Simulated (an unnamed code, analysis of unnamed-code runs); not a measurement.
# Preparing K2TiF6 (P-3m1) as a host crystal

Aim: the runs on the perfect crystal K2TiF6 (P-3m1) that a defect calculation needs first.

Method: plane-wave PAW DFT, r2SCAN; relaxation of the host's cell and atoms; PAW set soft_1, in the first sound run; inputs show where later runs differ, in the unnamed code.

### Step 1. The structure

Symmetry: P-3m1, No. 164, trigonal system. The conventional cell has a = 5.685 Å, b = 5.685 Å, c = 4.590 Å, α = 90.00°, β = 90.00°, γ = 120.00°. Nearest to K lie 12 F at 2.76 to 2.98 Å. Nearest to Ti lie 6 F at 1.88 Å. F has 1 Ti at 1.88 Å and 4 K at 2.76 to 2.98 Å nearest. Farther neighbours and most contacts between anions are not listed.

### Step 2. Host cell relaxation

Cell and atoms are relaxed together, until forces and stress fall under their thresholds.

The input, cell/input.yaml:

```yaml
crystal:
  lattice:
    - [5.6850566, 0.0, 0.0]
    - [-2.8425283, 4.9234034, 0.0]
    - [0.0, 0.0, 4.5901625]
  atoms:
    - { symbol: K, position: [0.33333333, 0.66666667, 0.69778717] }
    - { symbol: K, position: [0.66666667, 0.33333333, 0.30221283] }
    - { symbol: Ti, position: [0.0, 0.0, 0.0] }
    - { symbol: F, position: [0.31684026, 0.15842013, 0.77230011] }
    - { symbol: F, position: [0.84157987, 0.15842013, 0.77230011] }
    - { symbol: F, position: [0.84157987, 0.68315974, 0.77230011] }
    - { symbol: F, position: [0.15842013, 0.31684026, 0.22769989] }
    - { symbol: F, position: [0.68315974, 0.84157987, 0.22769989] }
    - { symbol: F, position: [0.15842013, 0.84157987, 0.22769989] }
basis:
  ecutwfc: 500
  xc_grid: 2
hamiltonian:
  xc: r2scan
  pseudopotentials: { kind: paw, paw: { folder: soft_1 } }
kpoints:
  mp_grid: { grid: [6, 6, 6] }
scf:
  occupations: { method: fixed }
  max_iter: 100
relax:
  f_tol: 0.005
  max_steps: 60
  cell: {}
output:
  forces: true
  stress: true
checkpoint:
  write: "../cell.run"
  compress: false
  write_wavefunctions: false
  write_every: 100000
```

Launch:

```console
$ dft run input.yaml --threads 4 --pin off --max-ram 7536MiB --backend cpu --events-out ev --progress --plain --runs-dir out
```

Numbers of over 12 decimals in the logs are rounded to 6 here.

What it wrote:

```text
[... repeated set-up lines and file paths are left out, and long positions are rounded to six places ...]
Engine: dft, aarch64-unknown-linux-gnu
Pseudopotentials: kind: paw
Pseudopotential: K, paw, valence charge 9, recommended cutoff 500 eV (meta_gga), soft_1/K.paw
Pseudopotential: Ti, paw, valence charge 12, recommended cutoff 500 eV (meta_gga), soft_1/Ti.paw
Pseudopotential: F, paw, valence charge 7, recommended cutoff 500 eV (meta_gga), soft_1/F.paw
Functional definition: r2SCAN
  parameter k0 = 0.174
  parameter k1 = 0.065
  parameter a1 = 4.9479
  exchange = r2scan_x(k0 = k0, k1 = k1, a1 = a1)
  correlation = r2scan_c
Crystal: 9 atoms, lattice volume = 128.478 Å³
Basis set: ecut = 500 eV, 3263 PW (Γ), exchange–correlation on 90×90×72 points (8 copies of the dense FFT grid, shifted against one another)
Bands: 45, of which v1, the nominal top of the filled ones, is band 36 counted from 1 (35 counted from 0)
Symmetry: 12 space group operations
Space group: P-3m1 (ITA 164), of the structure as read, at distance tolerance 5.0e-5 Å
k-points: 34 of 216
Non-local potential: K, projectors of the file, l = 0: 3, l = 1: 2, l = 2: 2
Non-local potential: Ti, projectors of the file, l = 0: 3, l = 1: 2, l = 2: 3, l = 3: 1
Non-local potential: F, projectors of the file, l = 0: 2, l = 1: 2, l = 2: 1
PAW form: soft (Blöchl's): semilocal exchange-correlation on the pseudo side does not see the compensation charge
PAW frozen core: K, regenerated for the run's functional (the file was generated under x = pbe(κ = 0.804, μ = 0.219515), c = pbe(β = 0.066725))
PAW frozen core: Ti, regenerated for the run's functional (the file was generated under x = pbe(κ = 0.804, μ = 0.219515), c = pbe(β = 0.066725))
PAW frozen core: F, regenerated for the run's functional (the file was generated under x = pbe(κ = 0.804, μ = 0.219515), c = pbe(β = 0.066725))
PAW one-centre angular grid: K, 302 points (default); XC on 160 Gauss nodes
PAW one-centre angular grid: Ti, 590 points (default); XC on 160 Gauss nodes
PAW one-centre angular grid: F, 302 points (default); XC on 160 Gauss nodes
Initial density: superposition of atomic densities (chi_scale 0.1, normalization cell, long waves kept (reshape's long-wave potential 0.03 eV rms))
Initial wavefunctions: pseudopotential atomic-orbital guess
Functional: x = r2scan, c = r2scan; τ floored in thin density (d = 2e-4 eV/Å³)
SCF iter   1: F=—  HF=-10466.631193 eV  |F-HF|=—  |Δ(HF+E_count)|=         —  Δρ=1.10e-1  dr2=1.51e1  dr2_τ=3.31e-1  ethr=3.10e-3  ⟨swp⟩=4.0  Hψ=4882  notcnv=0  defer=203
preconditioner: auto → Resta (q_TF=auto, 2.477 Å⁻¹)  ε∞=4.0  [insulator: Δε(μ)=3.407 eV  Ē_g=14.622 eV  n_scr=26 (ndim 8)  ℏωp=25.4 eV  f_vac=0.000  ε∞_Penn≈4.0]
SCF iter   2: F=—  HF=-10463.379105 eV  |F-HF|=—  |Δ(HF+E_count)|=    3.25e0  Δρ=5.00e-2  dr2=4.13e0  dr2_τ=3.62e-1  ethr=3.10e-3  ⟨swp⟩=3.0  Hψ=3313  notcnv=0  defer=204
SCF iter   3: F=—  HF=-10462.610542 eV  |F-HF|=—  |Δ(HF+E_count)|=   7.69e-1  Δρ=1.98e-2  dr2=1.00e0  dr2_τ=2.46e-2  ethr=3.10e-3  ⟨swp⟩=3.3  Hψ=2476  notcnv=0  defer=136
automatic band count: iteration 3 solves 43 bands in place of 45: the levels show a gap, and the empty bands left out lie too high to hold charge; the band table lists the bands solved (type scf.n_extra_bands for more)
SCF iter   4: F=—  HF=-10462.288413 eV  |F-HF|=—  |Δ(HF+E_count)|=   3.22e-1  Δρ=8.36e-3  dr2=1.11e-1  dr2_τ=6.82e-3  ethr=1.39e-3  ⟨swp⟩=2.0  Hψ=2926  notcnv=0  defer=87
automatic band count: iteration 4 solves 42 bands in place of 43: the levels show a gap, and the empty bands left out lie too high to hold charge; the band table lists the bands solved (type scf.n_extra_bands for more)
SCF iter   5: F=—  HF=-10462.280738 eV  |F-HF|=—  |Δ(HF+E_count)|=   7.67e-3  Δρ=4.25e-3  dr2=3.11e-2  dr2_τ=2.06e-3  ethr=1.54e-4  ⟨swp⟩=3.0  Hψ=2801  notcnv=0  defer=89
automatic band count: iteration 5 solves 41 bands in place of 42: the levels show a gap, and the empty bands left out lie too high to hold charge; the band table lists the bands solved (type scf.n_extra_bands for more)
SCF iter   6: F=—  HF=-10462.275119 eV  |F-HF|=—  |Δ(HF+E_count)|=   5.62e-3  Δρ=1.58e-3  dr2=3.94e-3  dr2_τ=1.89e-4  ethr=4.32e-5  ⟨swp⟩=3.0  Hψ=1568  notcnv=0  defer=98
SCF iter   7: F=—  HF=-10462.274938 eV  |F-HF|=—  |Δ(HF+E_count)|=   1.80e-4  Δρ=1.90e-4  dr2=5.82e-5  dr2_τ=5.79e-6  ethr=5.48e-6  ⟨swp⟩=3.0  Hψ=2733  notcnv=0  defer=93
SCF iter   8: F=—  HF=-10462.275078 eV  |F-HF|=—  |Δ(HF+E_count)|=   1.40e-4  Δρ=4.38e-5  dr2=3.53e-6  dr2_τ=1.09e-7  ethr=8.08e-8  ⟨swp⟩=2.0  Hψ=2612  notcnv=0  defer=75
SCF iter   9: F=-10462.275079 eV  HF=-10462.275079 eV  |F-HF|=2.83e-8  |Δ(HF+E_count)|=   5.01e-7  Δρ=6.53e-6  dr2=6.54e-8  dr2_τ=5.56e-9  ethr=1.39e-10  ⟨swp⟩=2.4  Hψ=5382  notcnv=0
SCF 1 converged in 9 iterations: F = -10462.275079 eV  dr2 = 6.54e-8
  greatest PAW one-centre occupation: 1.000 electrons in one spin orbital (limit 2), on the Ti atom at site 2 (counted from 0), in its partial waves of l = 0
relax step   1: F+E_penalty+E_count = -10462.27507899 eV  Δ(F+E_penalty+E_count) = +0.000e0 eV  max|allowed force component| = 9.579e-2 eV/Å  Δτ_max = 0.0000 Å  P = -0.135 GPa  Ω = 128.478 Å³  (9 SCF iters, dr2 threshold 1.00e-7 eV, accepted)
[... the SCF cycles and remarks between the steps are left out from here to the last step ...]
relax step   2: F+E_penalty+E_count = -10462.27634379 eV  Δ(F+E_penalty+E_count) = -1.265e-3 eV  max|allowed force component| = 9.007e-3 eV/Å  Δτ_max = 0.0114 Å  P = -0.184 GPa  Ω = 130.202 Å³  energy of the carried Pulay correction = -1.417e-3 eV  (6 SCF iters, dr2 threshold 5.74e-7 eV, accepted)
relax step   3: F+E_penalty+E_count = -10462.27711861 eV  Δ(F+E_penalty+E_count) = -7.748e-4 eV  max|allowed force component| = 5.882e-3 eV/Å  Δτ_max = 0.0049 Å  P = -0.048 GPa  Ω = 129.700 Å³  energy of the carried Pulay correction = -1.007e-3 eV  (6 SCF iters, dr2 threshold 1.16e-7 eV, accepted)
relax step   4: F+E_penalty+E_count = -10462.27719518 eV  Δ(F+E_penalty+E_count) = -7.658e-5 eV  max|allowed force component| = 6.580e-4 eV/Å  Δτ_max = 0.0011 Å  P = -0.002 GPa  Ω = 129.624 Å³  energy of the carried Pulay correction = -9.454e-4 eV  (6 SCF iters, dr2 threshold 7.79e-9 eV, accepted)
Initial wavefunctions: pseudopotential atomic-orbital guess (no wavefunctions were taken with the density)
iter 1 solved again at ethr=8.72e-8 eV; its pass at ethr=3.10e-3 eV (dr2=6.28e-5 eV) is discarded
SCF iter   1: F=—  HF=-10462.278246 eV  |F-HF|=—  |Δ(HF+E_count)|=         —  Δρ=4.57e-5  dr2=2.37e-7  dr2_τ=7.79e-7  ethr=8.72e-8  ⟨swp⟩=3.0  Hψ=8489  notcnv=0  defer=227
SCF iter   2: F=—  HF=-10462.278186 eV  |F-HF|=—  |Δ(HF+E_count)|=   6.02e-5  Δρ=2.28e-5  dr2=6.69e-8  dr2_τ=1.83e-7  ethr=3.29e-10  ⟨swp⟩=2.5  Hψ=2499  notcnv=0  defer=174
SCF iter   3: F=—  HF=-10462.278186 eV  |F-HF|=—  |Δ(HF+E_count)|=   1.08e-7  Δρ=6.23e-6  dr2=2.50e-8  dr2_τ=6.08e-9  ethr=9.30e-11  ⟨swp⟩=2.0  Hψ=2422  notcnv=0  defer=174
SCF iter   4: F=—  HF=-10462.278186 eV  |F-HF|=—  |Δ(HF+E_count)|=   2.11e-9  Δρ=8.64e-7  dr2=3.32e-10  dr2_τ=2.02e-10  ethr=3.48e-11  ⟨swp⟩=2.3  Hψ=2122  notcnv=0  defer=174
SCF iter   5: F=-10462.278186 eV  HF=-10462.278186 eV  |F-HF|=1.82e-11  |Δ(HF+E_count)|=  2.53e-10  Δρ=2.05e-7  dr2=2.10e-11  dr2_τ=1.26e-11  ethr=1.00e-12  ⟨swp⟩=4.0  Hψ=4629  notcnv=0
SCF 5 converged in 5 iterations: F = -10462.278186 eV  dr2 = 2.10e-11
relax step   5: F+E_penalty+E_count = -10462.27818629 eV  Δ(F+E_penalty+E_count) = -9.911e-4 eV  max|allowed force component| = 8.228e-4 eV/Å  Δτ_max = 0.0000 Å  P = -0.006 GPa  Ω = 129.624 Å³  stress off target by 6.69e-3 GPa  SCF on the basis re-selected at this cell (its energy is not comparable with the rows above)  (5 SCF iters)
basis re-selected at this cell: Δ(F+E_penalty+E_count) = -9.911e-4 eV, ΔP = -0.004 GPa vs the last step (what re-selecting the basis moved, of the pressure what is left beyond the Pulay correction that the steps carried, after the strain that the cell walked [...]
SCF converged after 5 iterations
Free energy (F): -10462.278186 eV
Harris-Foulkes:  -10462.278186 eV  (|F-HF|=1.82e-11)
Internal energy: -10462.278186 eV  (E = F + TS)
E sigma→0 (E₀):  -10462.278186 eV
Fermi energy:    1.148268 eV
--- Per-component energies (eV) ---
  E_band       = -736.302005
  E_kinetic    = 1982.221112
  E_local      = -6127.505178  (includes V_loc(G=0)·N_el)
  E_nonlocal   = 599.129348
  E_hartree    = 2310.723414
  E_xc         = -842.147853
  E_vxc        = -1212.671716  (∫ρ·V_xc dr)
  E_paw        = -3867.433976  (= ΣΔE_a)
  E_vpaw       = -682.152010  (= ΣTr[D̂ρ^β])
  E_aug_tail   = 0.001667  (compensation charges beyond the density's cutoff)
  E_vtau       = 83.227957  (kinetic-family band-sum trace: ∫τ·v_τ [+ j·A + Jᵃ·Aᵃ] dr)
  E_ewald      = -4516.432543
  E_core_change = -0.834177  (= ΣΔE_core)
  E_smearing   = -0.000000  (= −TS)
  E_closure    = -0.000000  (closes the sum)
  Σ components = -10462.278186   (vs F -10462.278186, Δ=0.00e0)
--- Forces (eV/Å), atoms counted from 1 ---
  atom   1  K      0.00000000     0.00000000    -0.00030209
  atom   2  K     -0.00000000     0.00000000     0.00030209
  atom   3  Ti     0.00000000    -0.00000000     0.00000000
  atom   4  F     -0.00071254    -0.00041139     0.00025955
  atom   5  F      0.00071254    -0.00041139     0.00025955
  atom   6  F      0.00000000     0.00082277     0.00025955
  atom   7  F     -0.00000000    -0.00082277    -0.00025955
  atom   8  F      0.00071254     0.00041139    -0.00025955
  atom   9  F     -0.00071254     0.00041139    -0.00025955
  max |Σ_I F_I| component: 2.01e-18 eV/Å
--- Stress (GPa, compression-positive) ---
       -0.006689       0.000000      -0.000000
        0.000000      -0.006689      -0.000000
       -0.000000      -0.000000      -0.005154
  P = ⅓ Tr σ = -0.0062 GPa (-0.062 kbar)
--- Relaxed structure (4 steps of the walk, 4 accepted, 1 SCFs on fresh bases) ---
  F+E_penalty+E_count = -10462.27818629 eV   max|allowed force component| = 8.228e-4 eV/Å   (the final SCF, on the basis selected at the relaxed cell)
  cell:  # Å, volume = 129.6244 Å³
    - [5.702049, 0, 3.729203743235299e-18]
    - [-2.851025, 4.938119, -1.8646018716176508e-18]
    - [3.010990469706007e-18, 0, 4.603563]
  atoms:
    - { symbol: K, position: [0.333333, 0.666667, 0.700305] }
    - { symbol: K, position: [0.666667, 0.333333, 0.299695] }
    - { symbol: Ti, position: [0, 0, 0] }
    - { symbol: F, position: [0.315280, 0.157640, 0.773414] }
    - { symbol: F, position: [0.842360, 0.157640, 0.773414] }
    - { symbol: F, position: [0.842360, 0.684720, 0.773414] }
    - { symbol: F, position: [0.157640, 0.315280, 0.226586] }
    - { symbol: F, position: [0.684720, 0.842360, 0.226586] }
    - { symbol: F, position: [0.157640, 0.842360, 0.226586] }
```

Elapsed: 23 s, on 4 threads of Arm Neoverse V1, shared host; peak memory 0.69 GiB; 89 s of CPU time.

Relaxation path:

| step | energy less that of the first step (eV) | largest force component (eV/Å) | pressure (GPa) | volume (Å³) |
| --- | --- | --- | --- | --- |
| 1 | 0.0000 | 0.0958 | -0.13 | 128.48 |
| 2 | -0.0013 | 0.0090 | -0.18 | 130.20 |
| 3 | -0.0020 | 0.0059 | -0.05 | 129.70 |
| 4 | -0.0021 | 0.0007 | 0.00 | 129.62 |
| 5* | -0.0031 | 0.0008 | -0.01 | 129.62 |

Relaxation steps marked * repeat the geometry before them on a plane-wave basis chosen anew for their cell, so energy and pressure can jump there.

Forces are held to the 12 operations that the run works with; a distortion that breaks them can't arise in this run.

| conventional cell, symmetrised | before | after | change |
| --- | --- | --- | --- |
| a (Å) | 5.685 | 5.702 | +0.3 % |
| b (Å) | 5.685 | 5.702 | +0.3 % |
| c (Å) | 4.590 | 4.604 | +0.3 % |
| volume (Å³/atom) | 14.28 | 14.40 | +0.9 % |

The atoms that moved most (Å, as changes of fractional coordinates times the final cell):

| atom | dx | dy | dz | length |
| --- | --- | --- | --- | --- |
| K1 | 0.000 | 0.000 | 0.012 | 0.012 |
| K2 | 0.000 | 0.000 | -0.012 | 0.012 |
| F6 | 0.000 | 0.008 | 0.005 | 0.009 |
| F9 | -0.007 | 0.004 | -0.005 | 0.009 |
| F4 | -0.007 | -0.004 | 0.005 | 0.009 |
| F8 | 0.007 | 0.004 | -0.005 | 0.009 |
| F5 | 0.007 | -0.004 | 0.005 | 0.009 |
| F7 | 0.000 | -0.008 | -0.005 | 0.009 |

This step gave:

```
pressure : -0.006177 GPa
```

The relaxation ends with a largest force component of 8.2e-4 eV/Å and a pressure of -0.01 GPa.

### Step 3. Primitive cell on a dense mesh

A dense mesh gives the host's converged energy, against which the supercell's sampling is tested.

This step: plane-wave PAW DFT, r2SCAN; single point of the host's primitive cell on a dense mesh; PAW set soft_1 (unnamed code).

The input, dense/input.yaml:

```yaml
crystal:
  lattice:
    - [5.7020492319, 0.0, 0.0]
    - [-2.851024616, 4.9381194885, 0.0]
    - [0.0, 0.0, 4.6035630797]
  atoms:
    - { symbol: K, position: [0.3333333333, 0.6666666667, 0.7003045199] }
    - { symbol: K, position: [0.6666666667, 0.3333333333, 0.2996954801] }
    - { symbol: Ti, position: [0.0, 0.0, 0.0] }
    - { symbol: F, position: [0.3152803844, 0.1576401922, 0.7734138831] }
    - { symbol: F, position: [0.8423598078, 0.1576401922, 0.7734138831] }
    - { symbol: F, position: [0.8423598078, 0.6847196156, 0.7734138831] }
    - { symbol: F, position: [0.1576401922, 0.3152803844, 0.2265861169] }
    - { symbol: F, position: [0.6847196156, 0.8423598078, 0.2265861169] }
    - { symbol: F, position: [0.1576401922, 0.8423598078, 0.2265861169] }
basis:
  ecutwfc: 500
  xc_grid: 2
hamiltonian:
  xc: r2scan
  pseudopotentials: { kind: paw, paw: { folder: soft_1 } }
kpoints:
  mp_grid: { grid: [6, 6, 6] }
scf:
  occupations: { method: fermi_dirac, width: 0.01 }
  max_iter: 80
```

What it wrote:

```text
[...]
Crystal: 9 atoms, lattice volume = 129.624 Å³
Basis set: ecut = 500 eV, 3341 PW (Γ), exchange–correlation on 90×90×72 points (8 copies of the dense FFT grid, shifted against one another)
Bands: 45, of which v1, the nominal top of the filled ones, is band 36 counted from 1 (35 counted from 0)
Symmetry: 12 space group operations
[...]
k-points: 34 of 216
[...]
SCF iter   1: F=—  HF=-10466.633357 eV  |F-HF|=—  |Δ(HF+E_count)|=         —  Δρ=1.10e-1  dr2=1.51e1  dr2_τ=3.32e-1  ethr=3.10e-3  ⟨swp⟩=7.8  Hψ=6372  notcnv=0
[...]
SCF iter   9: F=-10462.278186 eV  HF=-10462.278186 eV  |F-HF|=2.47e-8  |Δ(HF+E_count)|=   5.23e-7  Δρ=6.41e-6  dr2=6.44e-8  dr2_τ=4.79e-9  ethr=1.80e-10  ⟨swp⟩=1.0  Hψ=4212  notcnv=0
SCF 1 converged in 9 iterations: F = -10462.278186 eV  dr2 = 6.44e-8
[...]
SCF converged after 9 iterations
Free energy (F): -10462.278186 eV
[...]
Internal energy: -10462.278186 eV  (E = F + TS)
E sigma→0 (E₀):  -10462.278186 eV
Fermi energy:    3.890547 eV
[...]
```

The job ended after 6.2 s (4 threads; peak memory 0.65 GiB; 22 s of CPU time).

(Part 1 of 3 ends here.)

[Logs are printed without paths, hosts, clocks, repeated set-up lines and the standing remarks that a program may print on its own settings, such as how far it seeks lower states.]

[Hosts, paths, dates, database ids (printed as entryN), source tags and the programs' standing remarks are cut or masked in the printed files.]

[Runs of the host that timed out are not shown.]

[For some hosts the program warned that the k-mesh of the response run may be too coarse for force constants and the static dielectric constant; such warnings are not always shown.]
